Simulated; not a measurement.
# How Ga absorbs and reflects light

Aim: the dielectric function of Ga, and the optical constants that follow from it.

Method: DFT, PBE, plane-wave PAW, default files, scalar-relativistic, independent-particle optical response without local fields.

## 1. The starting structure

It takes space group Cmce (No. 64, orthorhombic). Conventional cell: a = 4.523 Å, b = 7.661 Å, c = 4.524 Å, α = 90.00°, β = 90.00°, γ = 90.00°. Nearest to Ga lie 5 Ga at 2.48 to 2.73 Å.

## 2. Ground state and bands

The self-consistent density comes first; it also tells whether there is a gap, which decides the occupations and the need for a Drude term.

This step: DFT, PBE, plane-wave PAW, default files, scalar-relativistic, ground state.

input.yaml

```yaml
crystal:
  lattice:
    - [2.2615, -3.8305, 0.0]
    - [2.2615, 3.8305, 0.0]
    - [0.0, 0.0, 4.524]
  atoms:
    - { symbol: Ga, position: [0.3451, 0.6549, 0.419] }
    - { symbol: Ga, position: [0.1549, 0.8451, 0.919] }
    - { symbol: Ga, position: [0.6549, 0.3451, 0.581] }
    - { symbol: Ga, position: [0.8451, 0.1549, 0.081] }
kpoints:
  mp_grid: { grid: [6, 6, 5] }
  band_path:
    path:
      - [[0.0, 0.0, 0.0], [0.33714094, 0.33714094, 0.0], [0.0, 0.5, 0.0], [0.0, 0.5, 0.5], [0.33714094, 0.33714094, 0.5], [0.0, 0.0, 0.5], [0.0, 0.0, 0.0], [-0.5, 0.5, 0.0], [-0.33714094, 0.66285906, 0.0], [-0.33714094, 0.66285906, 0.5], [-0.5, 0.5, 0.5], [-0.5, 0.5, 0.0]]
      - [[0.0, 0.0, 0.5], [-0.5, 0.5, 0.5]]
    npoints: 4
scf:
  occupations: { method: fermi_dirac, width: 0.05 }
  n_extra_bands: 8
hamiltonian:
  xc: pbe
  pseudopotentials: { kind: paw }
output:
  forces: true
  stress: true
  populations: true
  write_bands: true
```

On the command line:

```
$ dft run input.yaml --threads 4 --pin off --max-ram 8192MiB --backend cpu --events-out ev --progress --plain --runs-dir out
```

Numbers of over 12 decimals in the logs are rounded to 6 here.

Log:

```text
scf.n_extra_bands = 8 over 26 filled bands (N_el = 52.0): the run solves 34 bands
Engine: dft, x86_64-unknown-linux-gnu
Pseudopotentials: kind: paw
Pseudopotential: Ga, paw, valence charge 13, recommended cutoff 420 eV (normal), Ga.paw
Functional definition: PBE
  parameter kappa = 0.804
  parameter beta = 0.066725
  exchange = pbe_x(kappa = kappa, mu = beta*pi^2/3)
  correlation = pbe_c(beta = beta)
Crystal: 4 atoms, lattice volume = 78.380 Å³
Basis set: ecut = 420 eV, 1517 PW (Γ), exchange–correlation on 60×60×64 points (8 copies of the dense FFT grid, shifted against one another)
Bands: 34, of which v1, the nominal top of the filled ones, is band 26 counted from 1 (25 counted from 0)
Symmetry: 8 space group operations
Space group: Cmce (ITA 64), of the structure as read, at distance tolerance 4.3e-5 Å
k-points: 39 of 180
Non-local potential: Ga, projectors of the file, l = 0: 2, l = 1: 2, l = 2: 3, l = 3: 1
PAW form: soft (Blöchl's): semilocal exchange-correlation on the pseudo side does not see the compensation charge
PAW one-centre angular grid: Ga, 590 points (default); XC on 64 Gauss nodes
Initial density: superposition of atomic densities (neutral atoms: chi_scale 0, normalization atom), corrected by the library's trained network
Initial wavefunctions: pseudopotential atomic-orbital guess
Functional: x = pbe(κ = 0.804, μ = 0.219515), c = pbe(β = 0.066725)
SCF iter   1: F=—  HF=-15132.073270 eV  |F-HF|=—  |Δ(HF+E_count)|=         —  Δρ=1.62e-3  dr2=2.62e-3  ethr=1.77e-3  ⟨swp⟩=5.6  Hψ=5129  notcnv=0  defer=21
preconditioner: auto → Kerker (q_TF=auto, 2.548 Å⁻¹)  [metal: Δε(μ)=0.023 eV  Ē_g=17.109 eV  σ=0.050 eV  W_gap=0.12  n_scr=20 (ndim 8)  ℏωp=30.2 eV  f_vac=0.006  D(μ)=1.24/eV (n_scr^D=8)]
SCF iter   2: F=—  HF=-15132.070874 eV  |F-HF|=—  |Δ(HF+E_count)|=   2.40e-3  Δρ=1.09e-3  dr2=1.16e-3  ethr=5.03e-6  ⟨swp⟩=2.0  Hψ=2430  notcnv=0  defer=35
SCF iter   3: F=—  HF=-15132.070617 eV  |F-HF|=—  |Δ(HF+E_count)|=   2.57e-4  Δρ=5.77e-4  dr2=4.58e-4  ethr=2.23e-6  ⟨swp⟩=2.0  Hψ=2038  notcnv=0  defer=35
SCF iter   4: F=—  HF=-15132.070582 eV  |F-HF|=—  |Δ(HF+E_count)|=   3.55e-5  Δρ=2.76e-4  dr2=3.89e-5  ethr=8.82e-7  ⟨swp⟩=2.9  Hψ=2279  notcnv=0  defer=35
SCF iter   5: F=—  HF=-15132.070560 eV  |F-HF|=—  |Δ(HF+E_count)|=   2.16e-5  Δρ=6.44e-5  dr2=3.81e-6  ethr=7.48e-8  ⟨swp⟩=2.0  Hψ=2271  notcnv=0  defer=35
SCF iter   6: F=—  HF=-15132.070561 eV  |F-HF|=—  |Δ(HF+E_count)|=   1.05e-6  Δρ=1.78e-5  dr2=2.60e-7  ethr=7.33e-9  ⟨swp⟩=2.0  Hψ=1492  notcnv=0  defer=35
SCF iter   7: F=-15132.070561 eV  HF=-15132.070561 eV  |F-HF|=2.84e-8  |Δ(HF+E_count)|=   5.54e-8  Δρ=7.68e-6  dr2=4.00e-8  ethr=1.92e-10  ⟨swp⟩=8.1  Hψ=5615  notcnv=0
SCF 1 converged in 7 iterations: F = -15132.070561 eV  dr2 = 4.00e-8
  greatest PAW one-centre occupation: 0.994 electrons in one spin orbital (limit 2), on the Ga atom at site 2 (counted from 0), in its partial waves of l = 2
NSCF: frozen V_eff on 50 k-points
SCF converged after 7 iterations
Free energy (F): -15132.070561 eV
Harris-Foulkes:  -15132.070561 eV  (|F-HF|=2.84e-8)
Internal energy: -15132.060766 eV  (E = F + TS)
E sigma→0 (E₀):  -15132.065664 eV
Entropy (-TS):   -0.009795 eV (-2.449 meV/atom)
Fermi energy:    8.989675 eV
--- Per-component energies (eV) ---
  E_band       = -179.114184
  E_kinetic    = 461.407321
  E_local      = -7590.413398  (includes V_loc(G=0)·N_el)
  E_nonlocal   = 1690.558522
  E_hartree    = 3560.291929
  E_xc         = -277.611955
  E_vxc        = -233.136589  (∫ρ·V_xc dr)
  E_paw        = -7945.441064  (= ΣΔE_a)
  E_vpaw       = -1628.133360  (= ΣTr[D̂ρ^β])
  E_aug_tail   = -0.000406  (compensation charges beyond the density's cutoff)
  E_ewald      = -5030.851716
  E_smearing   = -0.009795  (= −TS)
  E_closure    = -0.000000  (closes the sum)
  Σ components = -15132.070561   (vs F -15132.070561, Δ=0.00e0)
--- Forces (eV/Å), atoms counted from 1 ---
  atom   1  Ga     0.00000000     0.08511934    -0.02070714
  atom   2  Ga    -0.00000000    -0.08511934    -0.02070714
  atom   3  Ga    -0.00000000    -0.08511934     0.02070714
  atom   4  Ga     0.00000000     0.08511934     0.02070714
  max |Σ_I F_I| component: 8.33e-17 eV/Å
--- Stress (GPa, compression-positive) ---
        1.799914       0.000000       0.000000
        0.000000       2.092108       0.000000
        0.000000       0.000000       1.909306
  P = ⅓ Tr σ = 1.9338 GPa (19.338 kbar)
--- Band table (eV; the first three rows and the last of 39) ---
  k-point 0: bands = [... 22 lower, 5.3553, 7.2883, 7.3688, 8.2755, 9.9622, 9.9897, 10.1005, 14.1063, ... 4 higher]
  k-point 1: bands = [... 22 lower, 7.4596, 7.5538, 7.6681, 8.4728, 9.7466, 10.1489, 10.7106, 12.6927, ... 4 higher]
  k-point 2: bands = [... 22 lower, 8.3357, 8.5170, 8.8791, 8.9112, 9.4946, 9.6521, 10.6292, 11.9302, ... 4 higher]
  k-point 38: bands = [... 22 lower, 3.3996, 4.1095, 7.0933, 7.7745, 8.6428, 8.7210, 14.3315, 15.2570, ... 4 higher]
--- Löwdin populations: 4 sites ---
  site symbol       q [e]
     0     Ga     12.9819
     1     Ga     12.9819
     2     Ga     12.9819
     3     Ga     12.9819
  spilling = 0.001396 (of n_electrons = 52.000000)
```

Run time: 5.1 s. Hardware: 4 threads of Intel Xeon at 2.50GHz (Skylake/Cascade Lake), shared host; peak memory 0.45 GiB.

This step gave:

- free energy: -15132.0706 eV
- Fermi energy: 8.990 eV
- electrons: 52
- symmetry operations: 8
- pressure: 1.934 GPa
- volume: 78.38 Å³
- gap on the path: 0 eV

There are states at the Fermi level within the smearing, so the occupations stay smeared and the carriers get a Drude term. The cell is left with a pressure of 1.9 GPa and forces up to 0.09 eV/Å, as it stands unrelaxed at this level.

The electronic bands at the labelled points (eV, zero at the Fermi level; # counts the bands kept):

| point | #3 | #4 | #5 | #6 | #7 | #8 | #9 | #10 |
| --- | --- | --- | --- | --- | --- | --- | --- | --- |
| Γ | -3.63 | -1.70 | -1.62 | -0.71 | 0.97 | 1.00 | 1.11 | 5.12 |
| halfway | -4.72 | -2.75 | -1.52 | -0.18 | 0.93 | 2.29 | 2.87 | 3.80 |
| X | -6.50 | -0.99 | -0.97 | -0.18 | -0.04 | 1.06 | 2.07 | 2.81 |
| halfway | -5.32 | -1.57 | -1.12 | -1.06 | 0.74 | 0.99 | 2.63 | 3.23 |
| S | -3.41 | -3.41 | -1.25 | -1.25 | 0.81 | 0.81 | 4.14 | 4.14 |
| halfway | -4.51 | -4.51 | -1.92 | -1.92 | 1.96 | 1.96 | 3.77 | 3.77 |
| R | -6.15 | -6.15 | -1.48 | -1.48 | 0.57 | 0.57 | 7.17 | 7.17 |
| halfway | -6.11 | -6.11 | -2.72 | -2.72 | 2.37 | 2.37 | 5.97 | 5.97 |
| A | -5.99 | -5.99 | -3.55 | -3.55 | 4.14 | 4.14 | 5.14 | 5.14 |
| halfway | -4.13 | -4.13 | -1.71 | -1.71 | 2.55 | 2.55 | 3.51 | 3.51 |
| Z | -0.13 | -0.13 | 0.08 | 0.08 | 0.10 | 0.10 | 2.15 | 2.15 |
| halfway | -1.29 | -1.16 | -1.05 | -0.42 | 0.76 | 1.13 | 1.79 | 3.62 |
| Γ | -3.63 | -1.70 | -1.62 | -0.71 | 0.97 | 1.00 | 1.11 | 5.12 |
| halfway | -4.13 | -2.60 | -2.26 | -1.95 | 1.87 | 2.91 | 3.37 | 3.96 |
| Y | -4.15 | -3.20 | -1.65 | -1.43 | 1.15 | 1.27 | 3.37 | 3.82 |
| halfway | -5.81 | -1.52 | -1.47 | -1.27 | 1.47 | 1.52 | 1.71 | 2.41 |
| X1 | -6.50 | -0.99 | -0.97 | -0.18 | -0.04 | 1.06 | 2.07 | 2.81 |
| halfway | -6.26 | -3.99 | -2.72 | -1.89 | 2.87 | 2.95 | 3.72 | 4.01 |
| A1 | -5.99 | -5.99 | -3.55 | -3.55 | 4.14 | 4.14 | 5.14 | 5.14 |
| halfway | -5.38 | -5.38 | -2.95 | -2.95 | 1.46 | 1.46 | 6.48 | 6.48 |
| T | -5.34 | -5.34 | -1.19 | -1.19 | -0.87 | -0.87 | 6.71 | 6.71 |
| halfway | -4.68 | -4.33 | -2.68 | -1.03 | 0.87 | 1.15 | 2.82 | 4.49 |
| Y | -4.15 | -3.20 | -1.65 | -1.43 | 1.15 | 1.27 | 3.37 | 3.82 |
| jump to Z | -0.13 | -0.13 | 0.08 | 0.08 | 0.10 | 0.10 | 2.15 | 2.15 |
| halfway | -3.20 | -3.20 | -0.67 | -0.67 | -0.20 | -0.20 | 3.94 | 3.94 |
| T | -5.34 | -5.34 | -1.19 | -1.19 | -0.87 | -0.87 | 6.71 | 6.71 |

## 3. Spectrum

The spectrum is a sum over vertical transitions between filled and empty bands at the fixed density, so many empty bands are needed.

This step: DFT, PBE, plane-wave PAW, default files, scalar-relativistic, independent-particle optical response without local fields.

input.yaml, the sections that differ from step 2:

```yaml
kpoints:
  mp_grid: { grid: [8, 8, 7] }
scf:
  occupations: { method: fermi_dirac, width: 0.05 }
output:
  optics:
    e_range: [0, 14]
    de: 0.05
    sigma: 0.1
    drude_damping: 0.05
    nscf_kmesh: { grid: [10, 10, 10] }
    bands: { spectra_wanted_up_to: 14 }
# crystal, hamiltonian: as in step 2
```

Log:

```text
[...]
Crystal: 4 atoms, lattice volume = 78.380 Å³
Basis set: ecut = 420 eV, 1517 PW (Γ)
Bands: 32, of which v1, the nominal top of the filled ones, is band 26 counted from 1 (25 counted from 0)
Symmetry: 8 space group operations
[...]
k-points: 84 of 448
[...]
SCF iter   1: F=—  HF=-15132.063303 eV  |F-HF|=—  |Δ(HF+E_count)|=         —  Δρ=1.54e-3  dr2=2.32e-3  ethr=1.77e-3  ⟨swp⟩=5.9  Hψ=10408  notcnv=0  defer=3
[...]
SCF iter  10: F=-15132.060612 eV  HF=-15132.060612 eV  |F-HF|=1.82e-12  |Δ(HF+E_count)|=  2.11e-10  Δρ=8.55e-8  dr2=4.41e-12  ethr=1.00e-12  ⟨swp⟩=4.1  Hψ=10417  notcnv=0
SCF 1 converged in 10 iterations: F = -15132.060612 eV  dr2 = 4.41e-12
[...]
NSCF: frozen V_eff on 186 k-points
output.optics: what the bands over the 58 summed would add to eps1, eps2 and the energy-loss function is held between a lower and an upper bound (9 Lanczos steps). eps1, eps2 and their loss function (loss_summed_bands) are given on every row as the summed bands alone make them. Along an axis, on a row where the two bounds hold the loss function to about 1 % of the greater of itself and 0.5 % of |1/eps|, its cell (loss_completed) is given, with the completed eps1 and eps2 that it is formed of (a cell that is left empty reads nan in the table and null in the record). The two bounds hold it so along every axis on all 280 rows up to 14.000 eV. [rest of the remark cut]
SCF converged after 10 iterations
Free energy (F): -15132.060612 eV
[...]
Internal energy: -15132.053043 eV  (E = F + TS)
E sigma→0 (E₀):  -15132.056827 eV
Entropy (-TS):   -0.007569 eV (-1.892 meV/atom)
Fermi energy:    9.095393 eV
[...]
--- Band table (eV; the first three rows and the last of 84) ---
  k-point 0: bands = [... 22 lower, 5.3529, 7.2867, 7.3672, 8.2719, 9.9606, 9.9876, 10.0980, 14.1042, ... 2 higher]
  k-point 1: bands = [... 22 lower, 6.8345, 7.4222, 7.5208, 8.3752, 9.7607, 10.1363, 10.4910, 13.0741, ... 2 higher]
  k-point 2: bands = [... 22 lower, 7.8268, 7.9701, 8.2400, 8.6493, 9.7474, 10.0694, 10.7190, 12.6104, ... 2 higher]
  k-point 83: bands = [... 22 lower, 3.4193, 3.9714, 7.2791, 7.8414, 8.3871, 8.5281, 14.8037, 15.5104, ... 2 higher]
```

Run time: 7 min. Hardware: 4 threads; peak memory 2.8 GiB.

Numbers from this step:

- main peak of the optical conductivity above 1 eV, first axis: 2.066 eV
- Drude plasma energy, first axis: 8.397 eV
- bands summed: 58
- spectra valid up to: 22.60 eV
- program's estimate of the k-sum error in Im epsilon: 0.13 %
- electrons in the f-sum: 16.71

The Im ε has structure finer than the step of the table below, so its rows give means over 0.25 eV, whole bins alone (the curve runs from 0.3 to 14 eV). Peaks (eV: height): E ∥ x 2.050: 46.6; E ∥ y 2.050: 91.5; E ∥ z 2.050: 86.5.

The Im ε by photon energy; means over each step:

| photon energy (eV) | E ∥ x | E ∥ y | E ∥ z |
| --- | --- | --- | --- |
| 0.50 | 130 | 41.4 | 42.8 |
| 0.75 | 80.3 | 33.8 | 38.2 |
| 1.00 | 49.3 | 35.5 | 50.2 |
| 1.25 | 36.1 | 40.5 | 46.5 |
| 1.50 | 28.5 | 39.4 | 44.1 |
| 1.75 | 28.4 | 48.4 | 51.8 |
| 2.00 | 41.5 | 77.7 | 78.9 |
| 2.25 | 32.6 | 56.1 | 54.4 |
| 2.50 | 20.4 | 31.5 | 31.0 |
| 2.75 | 13.5 | 25.5 | 20.9 |
| 3.00 | 10.7 | 21.9 | 17.3 |
| 3.25 | 8.92 | 17.1 | 13.6 |
| 3.50 | 7.10 | 12.8 | 10.1 |
| 3.75 | 6.11 | 10.5 | 8.12 |
| 4.00 | 5.10 | 8.77 | 6.61 |
| 4.25 | 4.17 | 7.33 | 5.66 |
| 4.50 | 3.39 | 6.17 | 4.84 |
| 4.75 | 2.78 | 5.16 | 3.77 |
| 5.00 | 2.38 | 4.31 | 3.16 |
| 5.25 | 2.02 | 3.49 | 2.69 |
| 5.50 | 1.77 | 2.91 | 2.37 |
| 5.75 | 1.49 | 2.48 | 2.00 |
| 6.00 | 1.28 | 2.22 | 1.72 |
| 6.25 | 1.15 | 1.97 | 1.53 |
| 6.50 | 1.00 | 1.75 | 1.32 |
| 6.75 | 0.865 | 1.55 | 1.13 |
| 7.00 | 0.745 | 1.34 | 0.973 |
| 7.25 | 0.645 | 1.13 | 0.854 |
| 7.50 | 0.584 | 0.988 | 0.784 |
| 7.75 | 0.540 | 0.904 | 0.732 |
| 8.00 | 0.496 | 0.811 | 0.657 |
| 8.25 | 0.471 | 0.751 | 0.580 |
| 8.50 | 0.470 | 0.727 | 0.512 |
| 8.75 | 0.433 | 0.659 | 0.472 |
| 9.00 | 0.378 | 0.600 | 0.428 |
| 9.25 | 0.333 | 0.539 | 0.377 |
| 9.50 | 0.292 | 0.486 | 0.338 |
| 9.75 | 0.252 | 0.453 | 0.302 |
| 10.00 | 0.214 | 0.398 | 0.267 |
| 10.25 | 0.190 | 0.346 | 0.240 |
| 10.50 | 0.179 | 0.317 | 0.219 |
| 10.75 | 0.172 | 0.303 | 0.197 |
| 11.00 | 0.157 | 0.286 | 0.184 |
| 11.25 | 0.152 | 0.252 | 0.179 |
| 11.50 | 0.148 | 0.217 | 0.166 |
| 11.75 | 0.141 | 0.193 | 0.152 |
| 12.00 | 0.131 | 0.174 | 0.138 |
| 12.25 | 0.121 | 0.162 | 0.127 |
| 12.50 | 0.113 | 0.153 | 0.118 |
| 12.75 | 0.108 | 0.139 | 0.113 |
| 13.00 | 0.103 | 0.131 | 0.108 |
| 13.25 | 0.0987 | 0.125 | 0.106 |
| 13.50 | 0.0943 | 0.119 | 0.105 |
| 13.75 | 0.0906 | 0.114 | 0.101 |

(Part 1 of 2 ends here.)

[Logs are printed without paths, hosts, clocks, repeated set-up lines and the standing remarks that a program may print on its own settings, such as how far it seeks lower states.]

[Hosts, paths, dates, database ids (printed as entryN), source tags and the programs' standing remarks are cut or masked in the printed files.]
